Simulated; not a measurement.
## Do the potentials matter for GW? LiGeN (P6_3mc) at Γ

How far do the atomic datasets move the G0W0 levels of LiGeN (P6_3mc)?

Calculated with an electronic-structure code; G0W0 on PBE, plane waves, several kinds of atomic data.

This is a report of a sequence of runs, with most program output left out.

### Step 1. Starting point

Symmetry: P6_3mc, No. 186, hexagonal system. Conventional cell: a = 3.012 Å, b = 3.012 Å, c = 9.419 Å, α = 90.00°, β = 90.00°, γ = 120.00°. Li has 3 N at 2.18 Å nearest. Nearest to Ge lie 3 N at 2.00 Å. Nearest to N lie 3 Ge at 2.00 Å and 3 Li at 2.18 Å. Farther neighbours and most contacts between anions are not listed.

The cell and positions are those that the Materials Project relaxed with its own functionals (PBE, PBE+U or r2SCAN), kept fixed.

### Step 2. PAW set soft_1 data

Now the one-shot GW correction: screening in the RPA, then the self-energy of the levels asked for. This step takes PAW set soft_1 files.

This step: G0W0 on PBE, plane waves, PAW; PAW set soft_1.

Input file input.yaml:

```yaml
crystal:
  lattice:
    - [3.0124085355, 0.0, 0.0]
    - [-1.5062042677, 2.6088223183, 0.0]
    - [0.0, 0.0, 9.419459]
  atoms:
    - { symbol: Li, position: [0.66666667, 0.33333333, 0.743392] }
    - { symbol: Li, position: [0.33333333, 0.66666667, 0.243392] }
    - { symbol: Ge, position: [0.0, 0.0, 0.498023] }
    - { symbol: Ge, position: [0.0, 0.0, 0.998023] }
    - { symbol: "N", position: [0.33333333, 0.66666667, 0.603223] }
    - { symbol: "N", position: [0.66666667, 0.33333333, 0.103223] }
kpoints:
  mp_grid: { grid: [6, 6, 2] }
hamiltonian:
  xc: pbe
  pseudopotentials: { kind: paw, paw: { folder: soft_1 } }
scf:
  occupations: { method: fixed }
gw:
  n_empty_bands: 308
  ecut_chi: 150.0
  qp_bands: [v6, c3]
  qp_kpoints: [[0, 0, 0]]
  screening: { model: contour_deformation }
```

Launch:

```console
$ dft run input.yaml --threads 2 --pin off --max-ram 92160MiB --backend cuda --events-out ev --progress --plain --runs-dir out --devices 1 --max-vram 13GiB
```

The job ended after 18 s (1 × NVIDIA H100 80GB HBM3 (shared by 6 runs) with 2 threads of AMD EPYC 7R13 (Zen 3), shared host; peak memory 1.3 GiB; 20 s of CPU time).

This step gave:

| Property | Result |
| --- | --- |
| bands summed | 330 |
| RPA ε∞ on this mesh (eigenvalues) | 5.782, 8.545, 8.545 |
| plane waves in the screening matrix | 289 |
| q-points in the mesh | 72 |
| least direct G0W0 gap on the computed points | 3.693 eV |

### Step 3. Hard PAW data

This step: G0W0 on PBE, plane waves, PAW.

Edit input.yaml of step 2 so:

```diff
@@ -16,3 +16,3 @@
   xc: pbe
-  pseudopotentials: { kind: paw, paw: { folder: soft_1 } }
+  pseudopotentials: { kind: paw, source: dft }
 scf:
```

Wall time 27 s (1 × NVIDIA H100 80GB HBM3 (shared by 6 runs) with 2 threads); peak memory 1.5 GiB; 34 s of CPU time.

This step gave:

```
bands summed                                 : 330
RPA ε∞ on this mesh (eigenvalues)            : 5.780, 8.536, 8.536
plane waves in the screening matrix          : 289
q-points in the mesh                         : 72
least direct G0W0 gap on the computed points : 3.719 eV
```

### Step 4. Norm-conserving data

This step: G0W0 on PBE, plane waves, norm-conserving pseudopotentials.

Edit input.yaml of step 3 so:

```diff
@@ -16,3 +16,3 @@
   xc: pbe
-  pseudopotentials: { kind: paw, source: dft }
+  pseudopotentials: { kind: nc }
 scf:
```

Elapsed: 29 s, on 1 × NVIDIA H100 80GB HBM3 (shared by 6 runs) with 2 threads; peak memory 1.7 GiB.

Numbers from this step:

- bands summed: 330
- RPA ε∞ on this mesh (eigenvalues): 5.795, 8.578, 8.578
- plane waves in the screening matrix: 289
- least direct G0W0 gap on the computed points: 3.719 eV

### Step 5. All-electron data

This step: G0W0 on PBE, plane waves, all-electron datasets made for the crystal.

Edit input.yaml of step 4 so:

```diff
@@ -16,3 +16,3 @@
   xc: pbe
-  pseudopotentials: { kind: nc }
+  pseudopotentials: { kind: all_electron }
 scf:
```

The job ended after 71 s (1 × NVIDIA H100 80GB HBM3 (shared by 6 runs) with 2 threads; peak memory 3.8 GiB).

This step gave:

| Item | Value |
| --- | --- |
| bands summed | 350 |
| RPA ε∞ on this mesh (eigenvalues) | 5.778, 8.533, 8.533 |
| plane waves in the screening matrix | 289 |
| least direct G0W0 gap on the computed points | 3.723 eV |

### Step 6. The levels at Γ

PBE levels at Γ, in eV from the top filled level at Γ, which need not be the valence top:

| band | PAW set soft_1 | hard PAW | norm-conserving | all-electron |
| --- | --- | --- | --- | --- |
| v6 | -2.095 | -2.095 | -2.094 | -2.095 |
| v5 | -0.818 | -0.822 | -0.810 | -0.820 |
| v4 | -0.818 | -0.822 | -0.810 | -0.820 |
| v3 | -0.817 | -0.821 | -0.809 | -0.819 |
| v2 | -0.817 | -0.821 | -0.809 | -0.819 |
| v1 | 0.000 | 0.000 | 0.000 | 0.000 |
| c1 | 2.846 | 2.856 | 2.855 | 2.858 |
| c2 | 3.805 | 3.817 | 3.807 | 3.820 |
| c3 | 7.470 | 7.469 | 7.487 | 7.470 |

G0W0 levels at Γ, in eV from the top filled level at Γ, which need not be the valence top:

| band | PAW set soft_1 | hard PAW | norm-conserving | all-electron |
| --- | --- | --- | --- | --- |
| v6 | -2.234 | -2.229 | -2.229 | -2.232 |
| v5 | -0.731 | -0.736 | -0.726 | -0.732 |
| v4 | -0.731 | -0.736 | -0.726 | -0.732 |
| v3 | -0.731 | -0.736 | -0.726 | -0.732 |
| v2 | -0.731 | -0.736 | -0.726 | -0.732 |
| v1 | 0.000 | 0.000 | 0.000 | 0.000 |
| c1 | 3.693 | 3.719 | 3.719 | 3.723 |
| c2 | 4.806 | 4.828 | 4.821 | 4.836 |
| c3 | 8.192 | 8.196 | 8.212 | 8.204 |

Times are wall times on 1 × NVIDIA H100 80GB HBM3 (shared by 6 runs) with 2 threads of AMD EPYC 7R13 (Zen 3), shared host, good to a factor of about two.

| data | cutoff (eV) | plane waves | electrons | time | host memory (GiB) |
| --- | --- | --- | --- | --- | --- |
| PAW set soft_1 | 420 | 1399 | 44.0 | 18 s | 1.3 |
| hard PAW | 870 | 4335 | 44.0 | 27 s | 1.5 |
| norm-conserving | 1240 | 7345 | 44.0 | 29 s | 1.7 |
| all-electron | 2805 | 24879 | 84.0 | 71 s | 3.8 |

### Step 7. Summary of results

```
PAW set soft_1  : direct gap at Γ 3.69 eV (start 2.85 eV)
hard PAW        : direct gap at Γ 3.72 eV (start 2.86 eV)
norm-conserving : direct gap at Γ 3.72 eV (start 2.85 eV)
all-electron    : direct gap at Γ 3.72 eV (start 2.86 eV)
settings        : 6×6×2 mesh, 308 empty bands, screening to 150 eV
```

Against the all-electron run, the direct G0W0 gap at Γ differs by −0.03 eV (PAW set soft_1), −0.004 eV (hard PAW) and −0.005 eV (norm-conserving), and the starting gap by −0.01, −0.002 and −0.003 eV. The largest difference in any level is −0.03 eV, for c1 on PAW set soft_1 data. All runs share mesh, empty bands and screening cutoff, which are modest; harder data converge more slowly in bands, so part of the differences is basis error. The many-body steps are scalar-relativistic: spin-orbit coupling is not in them.

[Paths, hosts, dates, memory and timing lines, banners, echoed tables and standing remarks are left out of the program output.]

[Logs are printed without paths, hosts, clocks, repeated set-up lines and the standing remarks that a program may print on its own settings, such as how far it seeks lower states.]

[Runs of the session that timed out or met a known fault of the program may be left out.]

[Cells called generated may have been cut or substituted from an entry of the Crystallography Open Database or the Materials Project.]

[Hosts, paths, dates, database ids (printed as entryN), source tags and the programs' standing remarks are cut or masked in the printed files.]
